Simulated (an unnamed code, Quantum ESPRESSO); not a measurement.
# Screening and band shifts of 1T-MgCl2, 1 layer, part 4 of 6

Wanted: polarisability and gap of 1T-MgCl2, 1 layer against a perpendicular field.

Quantum ESPRESSO 7.5; plane-wave DFT, vdW-DF-cx, GBRV ultrasoft pseudopotentials made under PBE; geometry and cross-check by the unnamed code with PAW datasets.

So far. Step 5 (Band structure: no field): Along this path the valence top lies at Γ and the conduction bottom at Γ. Step 6 (Self-consistent run: field 0.1 V/Å): The dipole goes from -0.0000 to 0.0242 e Å, 0.2421 e Å per V/Å.

## (7) Potential by pp.x

Contents of f1.pot.in:

```
&inputpp
  prefix = 'f1'
  outdir = './out'
  filplot = 'f1.pot.dat'
  plot_num = 11
/
```

Started as:

```bash
$ OMP_NUM_THREADS=1 mpirun -n 4 pp.x -in f1.pot.in > f1.pot.out
```

This step gave:

* slope of the potential above: 0.1000 eV/Å
* upper vacuum line continued to the top atoms, over the valence top: 8.293 eV
* slope of the potential below: 0.09999 eV/Å
* lower vacuum line continued to the bottom atoms, over the valence top: 8.394 eV

The slope in the vacuum is 0.100 eV/Å for an applied 0.10 V/Å, as it should be.

## (8) SCF with pw.x: field 0.2 V/Å

Contents of f2.in:

```
&control
  prefix = 'f2'
  outdir = './out'
  pseudo_dir = './pseudo'
  calculation = 'scf'
  tprnfor = .true.
  tefield = .true.
  dipfield = .true.
/
&system
  ibrav = 0
  nat = 3
  ntyp = 2
  ecutwfc = 40
  ecutrho = 200
  input_dft = 'vdw-df-cx'
  occupations = 'smearing'
  smearing = 'fd'
  degauss = 0.004
  edir = 3
  emaxpos = 0.97
  eopreg = 0.04
  eamp = 0.00388938
/
&electrons
  conv_thr = 1e-09
  mixing_beta = 0.4
  electron_maxstep = 120
  mixing_mode = 'plain'
  startingpot = 'file'
/
ATOMIC_SPECIES
  Cl  35.4500  cl_pbe_v1.4.uspp.F.UPF
  Mg  24.3050  mg_pbe_v1.4.uspp.F.UPF
CELL_PARAMETERS angstrom
  3.67007034047250 0.00000000000000 0.00000000000000
  -1.83503517023625 3.17837414852499 -0.00000000000000
  0.00000000000000 0.00000000000000 19.18798560320000
ATOMIC_POSITIONS crystal
  Cl  0.666666666667 0.333333333333 0.428316550165
  Mg  -0.000000000000 0.000000000000 0.499999936859
  Cl  0.333333333333 0.666666666667 0.571683512976
K_POINTS automatic
  12 12 1 0 0 0
```

Started as:

```bash
$ cp -r out/f0.save out/f2.save
$ OMP_NUM_THREADS=1 mpirun -n 4 pw.x -nk 4 -in f2.in > f2.out
```

The program printed:

```text
[banner, memory and clock lines left out]
Program PWSCF v.7.5 starts
[...]
number of electrons       =        24.00
     number of Kohn-Sham states=           16
     kinetic-energy cutoff     =      40.0000  Ry
     charge density cutoff     =     200.0000  Ry
[...]
number of k points=    74  Fermi-Dirac smearing, width (Ry)=  0.0040
[...]
Dense  grid:    72127 G-vectors     FFT dimensions: (  32,  32, 180)
[...]
The initial density is read from file :
[...]
negative rho (up, down):  2.922E-02 0.000E+00
[...]
Starting wfcs are   13 randomized atomic wfcs +    3 random wfcs
[...]
negative rho (up, down):  2.927E-02 0.000E+00
[...]
estimated scf accuracy    <       0.00308357 Ry
[...]
negative rho (up, down):  2.928E-02 0.000E+00
[...]
estimated scf accuracy    <       0.00057198 Ry
[...]
negative rho (up, down):  2.928E-02 0.000E+00
[...]
estimated scf accuracy    <       0.00001024 Ry
[...]
negative rho (up, down):  2.926E-02 0.000E+00
[...]
estimated scf accuracy    <       0.00000142 Ry
[...]
negative rho (up, down):  2.923E-02 0.000E+00
[...]
estimated scf accuracy    <       0.00000002 Ry
[...]
negative rho (up, down):  2.923E-02 0.000E+00
[...]
estimated scf accuracy    <          2.6E-09 Ry
[...]
negative rho (up, down):  2.922E-02 0.000E+00
[...]
Computed dipole along edir(3) :
        Dipole                0.0914 Ry au,          0.2324 Debye
        Dipole field          0.0008 Ry au,
        E field amplitude [Ha a.u.]:  3.8894E-03
        Potential amp.        0.2178 Ry
        Total length         34.8096 bohr
[...]
the Fermi energy is    -2.3334 ev
!    total energy              =    -192.12433407 Ry
     estimated scf accuracy    <          4.5E-10 Ry
     smearing contrib. (-TS)   =       0.00000000 Ry
     internal energy E=F+TS    =    -192.12433407 Ry
[...]
one-electron contribution =    -767.47918348 Ry
     hartree contribution      =     381.21427979 Ry
     xc contribution           =     -35.67356639 Ry
     ewald contribution        =     229.81477771 Ry
     electric field correction =      -0.00064169 Ry
     convergence has been achieved in   7 iterations
     negative rho (up, down):  2.922E-02 0.000E+00
[...]
Total force =     0.006122     Total SCF correction =     0.000072
[...]
```

Read from the output:

| Quantity | Value |
| --- | --- |
| free energy | -2613.9847 eV |
| Fermi energy | -2.333 eV |
| dipole along the normal | 0.04838 e·Å |
| valence top, on the run's zero | -5.268 eV |
| conduction bottom, on the run's zero | 0.6561 eV |
| gap by band count | 5.924 eV |

The dipole goes from -0.0000 to 0.0484 e Å, 0.2419 e Å per V/Å.

## (9) Electrostatic potential

Contents of f2.pot.in:

```
&inputpp
  prefix = 'f2'
  outdir = './out'
  filplot = 'f2.pot.dat'
  plot_num = 11
/
```

Started as:

```bash
$ OMP_NUM_THREADS=1 mpirun -n 4 pp.x -in f2.pot.in > f2.pot.out
```

Numbers from this step:

| Item | Value |
| --- | --- |
| slope of the potential above | 0.2000 eV/Å |
| upper vacuum line continued to the top atoms, over the valence top | 8.235 eV |
| slope of the potential below | 0.2000 eV/Å |
| lower vacuum line continued to the bottom atoms, over the valence top | 8.435 eV |

The slope in the vacuum is 0.200 eV/Å for an applied 0.20 V/Å, as it should be.

## (10) Bands along a path: field 0.2 V/Å

Contents of f2.bands.in:

```
&control
  prefix = 'f2.bands'
  outdir = './out'
  pseudo_dir = './pseudo'
  calculation = 'bands'
  tefield = .true.
  dipfield = .true.
/
&system
  ibrav = 0
  nat = 3
  ntyp = 2
  ecutwfc = 40
  ecutrho = 200
  input_dft = 'vdw-df-cx'
  occupations = 'smearing'
  smearing = 'fd'
  degauss = 0.004
  edir = 3
  emaxpos = 0.97
  eopreg = 0.04
  eamp = 0.00388938
  nbnd = 18
/
&electrons
  conv_thr = 1e-07
  mixing_beta = 0.4
  electron_maxstep = 120
  mixing_mode = 'local-TF'
/
ATOMIC_SPECIES
  Cl  35.4500  cl_pbe_v1.4.uspp.F.UPF
  Mg  24.3050  mg_pbe_v1.4.uspp.F.UPF
CELL_PARAMETERS angstrom
  3.67007034047250 0.00000000000000 0.00000000000000
  -1.83503517023625 3.17837414852499 -0.00000000000000
  0.00000000000000 0.00000000000000 19.18798560320000
ATOMIC_POSITIONS crystal
  Cl  0.666666666667 0.333333333333 0.428316550165
  Mg  -0.000000000000 0.000000000000 0.499999936859
  Cl  0.333333333333 0.666666666667 0.571683512976
K_POINTS crystal_b
4
  0.0000000000 0.0000000000 0.0000000000 14
  0.5000000000 0.0000000000 0.0000000000 14
  0.3333333333 0.3333333333 0.0000000000 14
  0.0000000000 0.0000000000 0.0000000000 1
```

Started as:

```bash
$ cp -r out/f2.save out/f2.bands.save
$ cp out/f2.xml out/f2.bands.xml
$ OMP_NUM_THREADS=1 mpirun -n 4 pw.x -nk 4 -in f2.bands.in > f2.bands.out
```

The program printed:

```text
[banner, memory and clock lines left out]
Program PWSCF v.7.5 starts
[citation notice left out]

[...]
bravais-lattice index     =            0
     lattice parameter (alat)  =       6.9354  a.u.
     unit-cell volume          =    1510.4467 (a.u.)^3
     number of atoms/cell      =            3
     number of atomic types    =            2
     number of electrons       =        24.00
     number of Kohn-Sham states=           18
     kinetic-energy cutoff     =      40.0000  Ry
     charge density cutoff     =     200.0000  Ry
     Exchange-correlation= VDW-DF-CX
                           (   1   4  27   0   1   0   0)

[...]
PseudoPot. # 1 for Cl read from file:
     ./pseudo/cl_pbe_v1.4.uspp.F.UPF
     Pseudo is Ultrasoft + core correction, Zval =  7.0
     Generated by new atomic code, or converted to UPF format
     Using radial grid of  909 points,  6 beta functions with:
                l(1) =   0
                l(2) =   0
                l(3) =   1
                l(4) =   1
                l(5) =   2
                l(6) =   2
     Q(r) pseudized with  8 coefficients,  rinner =    1.300   1.300   1.300
                                                       1.300   1.300

     PseudoPot. # 2 for Mg read from file:
     ./pseudo/mg_pbe_v1.4.uspp.F.UPF
     Pseudo is Ultrasoft, Zval = 10.0
     Generated by new atomic code, or converted to UPF format
     Using radial grid of  821 points,  7 beta functions with:
                l(1) =   0
                l(2) =   0
                l(3) =   0
                l(4) =   1
                l(5) =   1
                l(6) =   2
                l(7) =   2
     Q(r) pseudized with  8 coefficients,  rinner =    1.200   1.200   1.200
                                                       1.200   1.200

     atomic species   valence    mass     pseudopotential
     Cl                7.00    35.45000     Cl( 1.00)
     Mg               10.00    24.30500     Mg( 1.00)

     No symmetry found

[...]
number of k points=    43  Fermi-Dirac smearing, width (Ry)=  0.0040
[...]
Dense  grid:    72127 G-vectors     FFT dimensions: (  32,  32, 180)

     Smooth grid:    51373 G-vectors     FFT dimensions: (  27,  27, 150)

     The potential is recalculated from file :
     ./out/f2.bands.save/charge-density

     negative rho (up, down):  2.922E-02 0.000E+00

     %%%%%%%%%%%%%%%%%%%%%%%%%%%%%%%%%%%%%%%%%%%%%%%%%%%%%%%%%%%%%%%%%%%%%%%%
     %                                                                      %
     % You are using vdW-DF, which was implemented by the Thonhauser group. %
     % possible and the two reviews that describe the various versions:     %
     %                                                                      %
     %                                                                      %
     % If you are calculating stress with vdW-DF, please also cite:         %
     %                                                                      %
     %                                                                      %
     %%%%%%%%%%%%%%%%%%%%%%%%%%%%%%%%%%%%%%%%%%%%%%%%%%%%%%%%%%%%%%%%%%%%%%%%

     %%%%%%%%%%%%%%%%%%%%%%%%%%%%%%%%%%%%%%%%%%%%%%%%%%%%%%%%%%%%%%%%%%%%%%%%
     %                                                                      %
     %  vdW-DF NEWS:                                                        %
     %                                                                      %
     %  * vdW-DF3 is now available. DOI: 10.1021/acs.jctc.0c00471           %
     %    use with input_dft = 'vdW-DF3-opt1' or 'vdW-DF3-opt2'             %
     %                                                                      %
     %  * Unscreened and range-separated hybrid vdW-DF-cx functionals       %
     %    DOI: 10.1063/1.4986522 and 10.1088/1361-648X/ac2ad2               %
     %    use with input_dft = 'vdW-DF-cx0'    and 'vdW-DF-ahcx'            %
     %  * Unscreened and range-separated hybrid vdW-DF2-b86r functionals    %
     %    DOI: 10.1063/1.4986522 and DOI: 10.1103/PhysRevX.12.041003        %
     %    use with input_dft = 'vdW-DF2-br0' and 'vdW-DF2-ahbr'             %
     %                                                                      %
     %%%%%%%%%%%%%%%%%%%%%%%%%%%%%%%%%%%%%%%%%%%%%%%%%%%%%%%%%%%%%%%%%%%%%%%%

     Adding external electric field

     Computed dipole along edir(3) :
        Dipole                0.0914 Ry au,          0.2324 Debye
        Dipole field          0.0008 Ry au,

        E field amplitude [Ha a.u.]:  3.8894E-03
        Potential amp.        0.2178 Ry
        Total length         34.8096 bohr

     Starting wfcs are   13 randomized atomic wfcs +    5 random wfcs

     Band Structure Calculation
     Davidson diagonalization with overlap

     ethr =  4.17E-10,  avg # of iterations = 54.8

     End of band structure calculation

          k = 0.0000 0.0000 0.0000 (  6343 PWs)   bands (ev):

   -78.4695 -45.2196 -45.2127 -45.2127 -18.6548 -17.9859  -7.6905  -5.6628
    -5.6628  -5.5152  -5.2676  -5.2676   0.6560   1.7767   2.1267   2.7885
     3.1467   4.6119

          k = 0.0357 0.0206 0.0000 (  6355 PWs)   bands (ev):

   -78.4695 -45.2196 -45.2128 -45.2127 -18.6484 -17.9829  -7.6853  -5.7312
    -5.6729  -5.4827  -5.3008  -5.2711   0.6997   1.8032   2.1639   2.8069
     3.1605   4.6231

[...]
```

This step gave:

- conduction bottom, on the run's zero: 0.6560 eV

Band numbers count within the set of bands kept for display. Electronic bands along the path, in eV, zero at the highest filled level of the SCF mesh; v1 is the highest filled band, c1 the lowest empty one:

```
  point     v4     v3     v2     v1    c1
      Γ  -0.40  -0.25   0.00   0.00  5.92
halfway  -0.94  -0.75  -0.17  -0.13  7.26
      M  -1.03  -0.89  -0.38  -0.35  7.00
halfway  -1.56  -1.03  -0.52  -0.32  7.60
      K  -2.09  -1.41  -0.46  -0.38  8.01
halfway  -1.31  -0.65  -0.45  -0.11  7.67
      Γ  -0.40  -0.25   0.00   0.00  5.92
```

The electronic bands as a text plot (rows in eV):

```
    7.8 |                          +++++++++++++++++++
    7.3 |          +++++++      +++                   ++
    6.9 |       +++       ++++++                        +++
    6.4 |    +++                                           ++
    5.9 |++++                                                ++++
    5.5 |
    5.0 |
    4.6 |
    4.1 |
    3.7 |
    3.2 |
    2.7 |
    2.3 |
    1.8 |
    1.4 |
    0.9 |
    0.4 |
    0.0 |***************                      *******************
   -0.5 |**********    ******************************************
   -0.9 |    *** ********************         ******    *****
   -1.4 |       ***             **** *********   ********
   -1.9 |          **               ****  *******  ***
   -2.3 |********************************************************
   -2.8 |              ****************************
         Γ                   M           K                      Γ
```

Upper empty bands that drop with the field can be states of the vacuum, held by the sawtooth; they depend on the cell's width.

Along this path the valence top lies at Γ and the conduction bottom at Γ.

## (11) Self-consistent run: field -0.2 V/Å

f3.in, as its differences from the input of step 8:

```diff
@@ -1,3 +1,3 @@
 &control
-  prefix = 'f2'
+  prefix = 'f3'
   outdir = './out'
@@ -22,3 +22,3 @@
   eopreg = 0.04
-  eamp = 0.00388938
+  eamp = -0.00388938
 /
```

Started as:

```bash
$ cp -r out/f0.save out/f3.save
$ OMP_NUM_THREADS=1 mpirun -n 4 pw.x -nk 4 -in f3.in > f3.out
```

The program printed:

```text
[banner, memory and clock lines left out]
Program PWSCF v.7.5 starts
[...]
number of electrons       =        24.00
     number of Kohn-Sham states=           16
     kinetic-energy cutoff     =      40.0000  Ry
     charge density cutoff     =     200.0000  Ry
[...]
number of k points=    74  Fermi-Dirac smearing, width (Ry)=  0.0040
[...]
Dense  grid:    72127 G-vectors     FFT dimensions: (  32,  32, 180)
[...]
The initial density is read from file :
[...]
negative rho (up, down):  2.922E-02 0.000E+00
[...]
Starting wfcs are   13 randomized atomic wfcs +    3 random wfcs
[...]
negative rho (up, down):  2.927E-02 0.000E+00
[...]
estimated scf accuracy    <       0.00308317 Ry
[...]
negative rho (up, down):  2.928E-02 0.000E+00
[...]
estimated scf accuracy    <       0.00057299 Ry
[...]
negative rho (up, down):  2.928E-02 0.000E+00
[...]
estimated scf accuracy    <       0.00001016 Ry
[...]
negative rho (up, down):  2.926E-02 0.000E+00
[...]
estimated scf accuracy    <       0.00000143 Ry
[...]
negative rho (up, down):  2.923E-02 0.000E+00
[...]
estimated scf accuracy    <       0.00000002 Ry
[...]
negative rho (up, down):  2.923E-02 0.000E+00
[...]
estimated scf accuracy    <          2.9E-09 Ry
[...]
negative rho (up, down):  2.922E-02 0.000E+00
[...]
Computed dipole along edir(3) :
        Dipole               -0.0914 Ry au,         -0.2324 Debye
        Dipole field         -0.0008 Ry au,
        E field amplitude [Ha a.u.]: -3.8894E-03
        Potential amp.       -0.2178 Ry
        Total length         34.8096 bohr
[...]
the Fermi energy is    -2.3951 ev
!    total energy              =    -192.12433410 Ry
     estimated scf accuracy    <          4.9E-10 Ry
     smearing contrib. (-TS)   =       0.00000000 Ry
     internal energy E=F+TS    =    -192.12433410 Ry
[...]
one-electron contribution =    -767.47918200 Ry
     hartree contribution      =     381.21427861 Ry
     xc contribution           =     -35.67356672 Ry
     ewald contribution        =     229.81477771 Ry
     electric field correction =      -0.00064170 Ry
     convergence has been achieved in   7 iterations
     negative rho (up, down):  2.922E-02 0.000E+00
[...]
Total force =     0.006120     Total SCF correction =     0.000076
[...]
```

This step gave:

```
Fermi energy                         : -2.395 eV
dipole along the normal              : -0.04838 e·Å
valence top, on the run's zero       : -5.329 eV
conduction bottom, on the run's zero : 0.5945 eV
```

The dipole goes from -0.0000 to -0.0484 e Å, 0.2419 e Å per V/Å.

## (12) Electrostatic potential

Contents of f3.pot.in:

```
&inputpp
  prefix = 'f3'
  outdir = './out'
  filplot = 'f3.pot.dat'
  plot_num = 11
/
```

Started as:

```bash
$ OMP_NUM_THREADS=1 mpirun -n 4 pp.x -in f3.pot.in > f3.pot.out
```

Read from the output:

```
slope of the potential above                                          : -0.2000 eV/Å
upper vacuum line continued to the top atoms, over the valence top    : 8.435 eV
slope of the potential below                                          : -0.2000 eV/Å
lower vacuum line continued to the bottom atoms, over the valence top : 8.235 eV
```

The slope in the vacuum is -0.200 eV/Å for an applied -0.20 V/Å, as it should be.

Each curve counts from the valence top of its own run.

The potential energy (potential at 0 V/Å) oscillates, so the rows of the table below give means over windows of 1 Å about each position, cut where the curve ends. Its maxima inside the range that stand out by 2 % of the span (Å: eV): 9.0: -0.485, 10.2: -0.485. Its minima: 8.2: -8.39, 9.6: -4.87, 11.0: -8.39.

The runs together. Table of potential energy by z; means over each step:

```
z (Å)  potential at 0 V/Å (eV)  potential at 0.1 V/Å (eV)  potential at 0.2 V/Å (eV)  potential at -0.2 V/Å (eV)
    0                     8.35                       7.67                       7.00                        9.67
    1                     8.35                       7.67                       6.99                        9.68
    2                     8.35                       7.77                       7.19                        9.48
    3                     8.35                       7.87                       7.39                        9.28
    4                     8.35                       7.97                       7.59                        9.08
    5                     8.34                       8.07                       7.79                        8.88
    6                     8.31                       8.13                       7.95                        8.64
    7                     7.30                       7.21                       7.11                        7.46
    8                    -3.67                      -3.71                      -3.76                       -3.60
    9                    -2.45                      -2.47                      -2.50                       -2.42
   10                    -2.54                      -2.53                      -2.52                       -2.58
   11                    -5.11                      -5.07                      -5.04                       -5.19
   12                     6.41                       6.48                       6.54                        6.24
   13                     8.27                       8.43                       8.57                        7.95
   14                     8.34                       8.59                       8.84                        7.83
   15                     8.35                       8.70                       9.04                        7.63
   16                     8.35                       8.80                       9.24                        7.43
   17                     8.35                       8.90                       9.44                        7.23
   18                     8.35                       9.00                       9.64                        7.03
   19                     8.35                       8.69                       9.03                        7.64
```

(Continued in part 5 of 6.)

[Logs are printed without paths, hosts, clocks, repeated set-up lines and the standing remarks that a program may print on its own settings, such as how far it seeks lower states.]

[Hosts, paths, dates, database ids (printed as entryN), source tags and the programs' standing remarks are cut or masked in the printed files.]

[Maps of the electrostatic potential energy from the unnamed code leave out the sawtooth potential of an applied field or a dipole correction, so their vacuum need not be flat; planar profiles and work functions include it.]
